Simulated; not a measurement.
# NiH2O2: parallel and opposed starts, part 2 of 3

Wanted: the moments of NiH2O2 and the energy of each order that was tried.

Plane-wave spin-polarised DFT; first run at PBE with U = 4.8 eV on Ni d; each input names its own settings.

So far. Step 3 (Order 2, typed as antiferro q=(0,1/2,0) +−): The run ends antiferromagnetic, with moments up to 1.70 μB, 0.154 meV an atom below the first run in free energy. Step 4 (Start 3: antiferro q=(1/2,1/2,0) +−): The run ends antiferromagnetic, with moments up to 1.70 μB, 0.155 meV an atom below the first run in free energy.

## (5) Order 4, typed as antiferro q=(0,1/2,1/2) +−

Level of this step: PBE with U = 4.8 eV on Ni d; plane-wave spin-polarised DFT, collinear, default PAW files, self-consistent single point.

The density is converged from the given moments; the state reached depends on that start.

To compare like with like, the orbital state of the lowest run so far is carried over.

The cell is doubled to 10 atoms to hold this order.

This run holds the same structure in another cell (a 6.305 → 3.153 Å, b 5.460 → 6.305 Å, c 4.663 → 5.606 Å, α 90.6 → 56.3°, β 90.5 → 74.1°, γ 30.0 → 60.0°).

Contents of input.yaml:

```yaml
crystal:
  lattice:
    - [2.7300850678, -1.5766758793, 0.0]
    - [5.4601701356, 3.1533517586, 0.0]
    - [2.6831116133, 1.5766758793, 4.6627837201]
  atoms:
    - { symbol: Ni, position: [0.071086, 0.464457, 0.0], spin: 2.0 }
    - { symbol: Ni, position: [0.071086, 0.964457, 0.0], spin: -2.0 }
    - { symbol: H, position: [0.385614, 0.8537525, 0.571461] }
    - { symbol: H, position: [0.385614, 0.3537525, 0.571461] }
    - { symbol: H, position: [0.721034, 0.0929235, 0.428539] }
    - { symbol: H, position: [0.721034, 0.5929235, 0.428539] }
    - { symbol: O, position: [0.401757, 0.7416045, 0.779703] }
    - { symbol: O, position: [0.401757, 0.2416045, 0.779703] }
    - { symbol: O, position: [0.737088, 0.188973, 0.220297] }
    - { symbol: O, position: [0.737088, 0.688973, 0.220297] }
magnetization:
  spin_polarized: true
kpoints:
  mp_grid: { grid: [11, 7, 7] }
hamiltonian:
  xc: pbe
  hubbard:
    occupation_matrices:
      a0_more:
        matrix:
          - [0.9977, 0.0, 0.0, 0.0, 0.0]
          - [0.0, 0.9977, 0.0, -0.0005, 0.0]
          - [0.0, 0.0, 0.9977, 0.0, 0.0004]
          - [0.0, -0.0005, 0.0, 0.9972, 0.0]
          - [0.0, 0.0, 0.0004, 0.0, 0.9973]
      a0_less:
        matrix:
          - [0.9959, 0.0006, -0.0001, 0.0003, 0.0001]
          - [0.0006, 0.4608, 0.0001, -0.4073, 0.0]
          - [-0.0001, 0.0001, 0.4568, 0.0, 0.4057]
          - [0.0003, -0.4073, 0.0, 0.6878, 0.0001]
          - [0.0001, 0.0, 0.4057, 0.0001, 0.6929]
    sites:
      - { site: 0, l: d, u_eff: 4.8, starting_ns: [{ spin: up, occupation_matrix: a0_more }, { spin: down, occupation_matrix: a0_less }] }
      - { site: 1, l: d, u_eff: 4.8, starting_ns: [{ spin: up, occupation_matrix: a0_less }, { spin: down, occupation_matrix: a0_more }] }
    projectors: ortho-atomic
scf:
  occupations: { method: fermi_dirac, width: 0.1 }
  lower_state_search: "off"
checkpoint:
  write: ground.run
  compress: false
  write_wavefunctions: false
  write_every: 100000
```

Launch:

```console
$ dft run input.yaml --threads 4 --pin off --max-ram 8192MiB --backend cpu --events-out ev --progress --plain --runs-dir out
```

Numbers of over 12 decimals in the logs are rounded to 6 here.

Output:

```text
[...]
Crystal: 10 atoms, lattice volume = 80.283 Å³
Basis set: ecut = 420 eV, 1561 PW (Γ)
Bands: 44, of which v1, the nominal top of the filled ones, is band 32 counted from 1 (31 counted from 0)
Symmetry: 1 space group operations
[...]
k-points: 270 of 539 (time reversal used)
[...]
Starting moments: Σ|m| = 4 μB on 2 of 10 sites
[...]
Free energy (F): -14009.469348 eV
[...]
Internal energy: -14009.469348 eV  (E = F + TS)
E sigma→0 (E₀):  -14009.469348 eV
Entropy (-TS):   -0.000000 eV (-0.000 meV/atom)
Fermi energy:    7.728033 eV
[...]
--- Specified on-site occupations, and those of the state reported ---
  electrons in the specified blocks: 16.5636 specified, 16.5663 found
[...]
Occupation matrices written to <dir>
[key lines of the parts left out:]
SCF converged after 16 iterations
Magnetization: 0.0000 μB (32.0000 up, 32.0000 down)
```

The job ended after 80 s (4 threads of Arm Neoverse V1, shared host; peak memory 1.7 GiB).

The run ends antiferromagnetic, with moments up to 1.70 μB, 0.0587 meV an atom below the first run in free energy.

## (6) Order 5, typed as antiferro q=(1/2,1/2,1/2) +−

To compare like with like, the orbital state of the lowest run so far is carried over.

The cell is doubled to 10 atoms to hold this order.

This run holds the same structure in another cell (a 3.153 → 6.305 Å, b 6.305 → 5.460 Å, α 56.3 → 61.4°, β 74.1 → 56.3°, γ 60.0 → 30.0°).

input.yaml, the sections that differ from step 5:

```yaml
crystal:
  lattice:
    - [5.4601701356, -3.1533517586, 0.0]
    - [5.4601701356, 0.0, 0.0]
    - [2.6831116133, -1.5766758793, 4.6627837201]
  atoms:
    - { symbol: Ni, position: [0.571086, 0.928914, 0.0], spin: 2.0 }
    - { symbol: Ni, position: [0.071086, 0.928914, 0.0], spin: -2.0 }
    - { symbol: H, position: [0.7675935, 0.278966, 0.571461] }
    - { symbol: H, position: [0.2675935, 0.278966, 0.571461] }
    - { symbol: H, position: [0.8390545, 0.614386, 0.428539] }
    - { symbol: H, position: [0.3390545, 0.614386, 0.428539] }
    - { symbol: O, position: [0.679571, 0.262912, 0.779703] }
    - { symbol: O, position: [0.179571, 0.262912, 0.779703] }
    - { symbol: O, position: [0.959274, 0.598243, 0.220297] }
    - { symbol: O, position: [0.459274, 0.598243, 0.220297] }
kpoints:
  mp_grid: { grid: [11, 11, 11] }
# magnetization, hamiltonian, scf, checkpoint: as in step 5
```

Output:

```text
[...]
Crystal: 10 atoms, lattice volume = 80.283 Å³
Basis set: ecut = 420 eV, 1563 PW (Γ)
Bands: 44, of which v1, the nominal top of the filled ones, is band 32 counted from 1 (31 counted from 0)
Symmetry: 1 space group operations
k-points: 666 of 1331 (time reversal used)
[...]
Starting moments: Σ|m| = 4 μB on 2 of 10 sites
[...]
Free energy (F): -14009.469268 eV
[...]
Internal energy: -14009.469268 eV  (E = F + TS)
E sigma→0 (E₀):  -14009.469268 eV
Entropy (-TS):   -0.000000 eV (-0.000 meV/atom)
Fermi energy:    7.734512 eV
[...]
--- Specified on-site occupations, and those of the state reported ---
  electrons in the specified blocks: 16.5636 specified, 16.5662 found
[...]
Occupation matrices written to <dir>
[key lines of the parts left out:]
SCF converged after 14 iterations
Magnetization: -0.0000 μB (32.0000 up, 32.0000 down)
```

Elapsed: 2.6 min, on 4 threads; peak memory 3.7 GiB; 10 min of CPU time.

The run ends antiferromagnetic, with moments up to 1.70 μB, 0.0507 meV an atom below the first run in free energy.

## (7) Order 6, typed as antiferro q=(0,0,1/2) +−

The shells start from the occupation matrices of the lowest run so far, in the hope that the orders share one orbital state.

This order needs a doubled cell of 10 atoms.

This run holds the same structure in another cell (a 6.305 → 3.153 Å, b 5.460 → 3.153 Å, c 5.606 → 9.326 Å, α 61.4 → 90.5°, β 56.3 → 90.5°, γ 30.0 → 60.0°).

input.yaml, the sections that differ from step 6:

```yaml
crystal:
  lattice:
    - [2.7300850678, -1.5766758793, 0.0]
    - [2.7300850678, 1.5766758793, 0.0]
    - [-0.093946909, 0.0, 9.3255674402]
  atoms:
    - { symbol: Ni, position: [0.071086, 0.928914, 0.0], spin: 2.0 }
    - { symbol: Ni, position: [0.071086, 0.928914, 0.5], spin: -2.0 }
    - { symbol: H, position: [0.385614, 0.278966, 0.2857305] }
    - { symbol: H, position: [0.385614, 0.278966, 0.7857305] }
    - { symbol: H, position: [0.721034, 0.614386, 0.2142695] }
    - { symbol: H, position: [0.721034, 0.614386, 0.7142695] }
    - { symbol: O, position: [0.401757, 0.262912, 0.3898515] }
    - { symbol: O, position: [0.401757, 0.262912, 0.8898515] }
    - { symbol: O, position: [0.737088, 0.598243, 0.1101485] }
    - { symbol: O, position: [0.737088, 0.598243, 0.6101485] }
kpoints:
  mp_grid: { grid: [12, 12, 4] }
# magnetization, hamiltonian, scf, checkpoint: as in step 6
```

Output:

```text
[...]
Crystal: 10 atoms, lattice volume = 80.283 Å³
Basis set: ecut = 420 eV, 1549 PW (Γ)
Bands: 44, of which v1, the nominal top of the filled ones, is band 32 counted from 1 (31 counted from 0)
Symmetry: 1 space group operations
k-points: 292 of 576 (time reversal used)
[...]
Starting moments: Σ|m| = 4 μB on 2 of 10 sites
[...]
Free energy (F): -14009.471428 eV
[...]
Internal energy: -14009.471428 eV  (E = F + TS)
E sigma→0 (E₀):  -14009.471428 eV
Entropy (-TS):   -0.000000 eV (-0.000 meV/atom)
Fermi energy:    7.739089 eV
[...]
--- Specified on-site occupations, and those of the state reported ---
  electrons in the specified blocks: 16.5636 specified, 16.5665 found
[...]
Occupation matrices written to <dir>
[key lines of the parts left out:]
SCF converged after 14 iterations
Magnetization: 0.0000 μB (32.0000 up, 32.0000 down)
```

It took 38 s on 4 threads; peak memory 1.5 GiB; 2.5 min of CPU time.

The run ends antiferromagnetic, with moments up to 1.70 μB, 0.267 meV an atom below the first run in free energy.

## (8) Start 7: antiferro q=(1/2,1/2,0) +−

The same order again, its shells started from the orbital state of the lowest run.

Contents of input.yaml:

```yaml
crystal:
  lattice:
    - [5.4601701356, -3.1533517586, 0.0]
    - [5.4601701356, 0.0, 0.0]
    - [-0.0469734545, 0.0, 4.6627837201]
  atoms:
    - { symbol: Ni, position: [0.571086, 0.928914, 0.0], spin: 2.0 }
    - { symbol: Ni, position: [0.071086, 0.928914, 0.0], spin: -2.0 }
    - { symbol: H, position: [0.053324, 0.278966, 0.571461] }
    - { symbol: H, position: [0.553324, 0.278966, 0.571461] }
    - { symbol: H, position: [0.053324, 0.614386, 0.428539] }
    - { symbol: H, position: [0.553324, 0.614386, 0.428539] }
    - { symbol: O, position: [0.0694225, 0.262912, 0.779703] }
    - { symbol: O, position: [0.5694225, 0.262912, 0.779703] }
    - { symbol: O, position: [0.0694225, 0.598243, 0.220297] }
    - { symbol: O, position: [0.5694225, 0.598243, 0.220297] }
magnetization:
  spin_polarized: true
kpoints:
  mp_grid: { grid: [6, 12, 8] }
hamiltonian:
  xc: pbe
  hubbard:
    occupation_matrices:
      a0_more:
        matrix:
          - [0.9977, 0.0, 0.0, 0.0, 0.0]
          - [0.0, 0.9978, 0.0, -0.0004, 0.0]
          - [0.0, 0.0, 0.9978, 0.0, 0.0004]
          - [0.0, -0.0004, 0.0, 0.9974, 0.0]
          - [0.0, 0.0, 0.0004, 0.0, 0.9973]
      a0_less:
        matrix:
          - [0.9959, 0.0004, 0.0, 0.0003, 0.0]
          - [0.0004, 0.4594, 0.0, -0.4073, 0.0]
          - [0.0, 0.0, 0.4573, 0.0, 0.4053]
          - [0.0003, -0.4073, 0.0, 0.6885, 0.0]
          - [0.0, 0.0, 0.4053, 0.0, 0.6926]
    sites:
      - { site: 0, l: d, u_eff: 4.8, starting_ns: [{ spin: up, occupation_matrix: a0_more }, { spin: down, occupation_matrix: a0_less }] }
      - { site: 1, l: d, u_eff: 4.8, starting_ns: [{ spin: up, occupation_matrix: a0_less }, { spin: down, occupation_matrix: a0_more }] }
    projectors: ortho-atomic
scf:
  occupations: { method: fermi_dirac, width: 0.1 }
  lower_state_search: "off"
checkpoint:
  write: ground.run
  compress: false
  write_wavefunctions: false
  write_every: 100000
```

Output:

```text
[...]
Crystal: 10 atoms, lattice volume = 80.283 Å³
Basis set: ecut = 420 eV, 1559 PW (Γ)
Bands: 44, of which v1, the nominal top of the filled ones, is band 32 counted from 1 (31 counted from 0)
Symmetry: 2 space group operations
[...]
k-points: 176 of 576 (time reversal used)
[...]
Starting moments: Σ|m| = 4 μB on 2 of 10 sites
[...]
Free energy (F): -14009.470312 eV
[...]
Internal energy: -14009.470312 eV  (E = F + TS)
E sigma→0 (E₀):  -14009.470312 eV
Entropy (-TS):   -0.000000 eV (-0.000 meV/atom)
Fermi energy:    7.731639 eV
[...]
--- Specified on-site occupations, and those of the state reported ---
  electrons in the specified blocks: 16.5634 specified, 16.5665 found
[...]
Occupation matrices written to <dir>
[key lines of the parts left out:]
SCF converged after 14 iterations
Magnetization: -0.0000 μB (32.0000 up, 32.0000 down)
```

Elapsed: 46 s, on 4 threads; peak memory 1.2 GiB; 3 min of CPU time.

The run ends antiferromagnetic, with moments up to 1.70 μB, 0.155 meV an atom below the first run in free energy.

It ends on the same state as the earlier run of this order.

## (9) Start 8: antiferro q=(0,1/2,0) +−

An open shell under U can end in several orbital states, so this order is run again from the occupation matrices of the lowest run so far.

input.yaml, the sections that differ from step 8:

```yaml
crystal:
  lattice:
    - [2.7300850678, -1.5766758793, 0.0]
    - [5.4601701356, 3.1533517586, 0.0]
    - [-0.0469734545, 0.0, 4.6627837201]
  atoms:
    - { symbol: Ni, position: [0.071086, 0.464457, 0.0], spin: 2.0 }
    - { symbol: Ni, position: [0.071086, 0.964457, 0.0], spin: -2.0 }
    - { symbol: H, position: [0.385614, 0.139483, 0.571461] }
    - { symbol: H, position: [0.385614, 0.639483, 0.571461] }
    - { symbol: H, position: [0.721034, 0.307193, 0.428539] }
    - { symbol: H, position: [0.721034, 0.807193, 0.428539] }
    - { symbol: O, position: [0.401757, 0.131456, 0.779703] }
    - { symbol: O, position: [0.401757, 0.631456, 0.779703] }
    - { symbol: O, position: [0.737088, 0.2991215, 0.220297] }
    - { symbol: O, position: [0.737088, 0.7991215, 0.220297] }
kpoints:
  mp_grid: { grid: [12, 6, 8] }
# magnetization, hamiltonian, scf, checkpoint: as in step 8
```

Output:

```text
[...]
Crystal: 10 atoms, lattice volume = 80.283 Å³
Basis set: ecut = 420 eV, 1561 PW (Γ)
Bands: 44, of which v1, the nominal top of the filled ones, is band 32 counted from 1 (31 counted from 0)
Symmetry: 1 space group operations
[...]
k-points: 292 of 576 (time reversal used)
[...]
Starting moments: Σ|m| = 4 μB on 2 of 10 sites
[...]
Free energy (F): -14009.470303 eV
[...]
Internal energy: -14009.470303 eV  (E = F + TS)
E sigma→0 (E₀):  -14009.470303 eV
Entropy (-TS):   -0.000000 eV (-0.000 meV/atom)
Fermi energy:    7.729383 eV
[...]
--- Specified on-site occupations, and those of the state reported ---
  electrons in the specified blocks: 16.5634 specified, 16.5665 found
[...]
Occupation matrices written to <dir>
[key lines of the parts left out:]
SCF converged after 14 iterations
Magnetization: 0.0000 μB (32.0000 up, 32.0000 down)
```

Run time: 76 s. Hardware: 4 threads; peak memory 1.8 GiB; 5 min of CPU time.

The run ends antiferromagnetic, with moments up to 1.70 μB, 0.154 meV an atom below the first run in free energy.

It ends on the same state as the earlier run of this order.

## (10) Order 9, typed as antiferro q=(0,1/2,1/2) +−

An open shell under U can end in several orbital states, so this order is run again from the occupation matrices of the lowest run so far.

input.yaml, the sections that differ from step 9:

```yaml
crystal:
  lattice:
    - [2.7300850678, -1.5766758793, 0.0]
    - [5.4601701356, 3.1533517586, 0.0]
    - [2.6831116133, 1.5766758793, 4.6627837201]
  atoms:
    - { symbol: Ni, position: [0.071086, 0.464457, 0.0], spin: 2.0 }
    - { symbol: Ni, position: [0.071086, 0.964457, 0.0], spin: -2.0 }
    - { symbol: H, position: [0.385614, 0.8537525, 0.571461] }
    - { symbol: H, position: [0.385614, 0.3537525, 0.571461] }
    - { symbol: H, position: [0.721034, 0.0929235, 0.428539] }
    - { symbol: H, position: [0.721034, 0.5929235, 0.428539] }
    - { symbol: O, position: [0.401757, 0.7416045, 0.779703] }
    - { symbol: O, position: [0.401757, 0.2416045, 0.779703] }
    - { symbol: O, position: [0.737088, 0.188973, 0.220297] }
    - { symbol: O, position: [0.737088, 0.688973, 0.220297] }
kpoints:
  mp_grid: { grid: [11, 7, 7] }
# magnetization, hamiltonian, scf, checkpoint: as in step 9
```

Output:

```text
[...]
Crystal: 10 atoms, lattice volume = 80.283 Å³
Basis set: ecut = 420 eV, 1561 PW (Γ)
Bands: 44, of which v1, the nominal top of the filled ones, is band 32 counted from 1 (31 counted from 0)
Symmetry: 1 space group operations
[...]
k-points: 270 of 539 (time reversal used)
[...]
Starting moments: Σ|m| = 4 μB on 2 of 10 sites
[...]
Free energy (F): -14009.469348 eV
[...]
Internal energy: -14009.469348 eV  (E = F + TS)
E sigma→0 (E₀):  -14009.469348 eV
Entropy (-TS):   -0.000000 eV (-0.000 meV/atom)
Fermi energy:    7.728029 eV
[...]
--- Specified on-site occupations, and those of the state reported ---
  electrons in the specified blocks: 16.5634 specified, 16.5663 found
[...]
Occupation matrices written to <dir>
[key lines of the parts left out:]
SCF converged after 16 iterations
Magnetization: 0.0000 μB (32.0000 up, 32.0000 down)
```

The job ended after 85 s (4 threads; peak memory 1.7 GiB).

The run ends antiferromagnetic, with moments up to 1.70 μB, 0.0587 meV an atom below the first run in free energy.

It ends on the same state as the earlier run of this order.

[end of part 2 of 3]

[Logs and program files are shortened in this print: banners, set-up blocks, solver, clock and traceback lines can be left out without a mark of their own.]

[Logs are printed without paths, hosts, clocks, repeated set-up lines and the standing remarks that a program may print on its own settings, such as how far it seeks lower states.]

[Hosts, paths, dates, database ids (printed as entryN), source tags and the programs' standing remarks are cut or masked in the printed files.]

[Where a cell is said to come from a database of computed structures, the database is the Materials Project.]
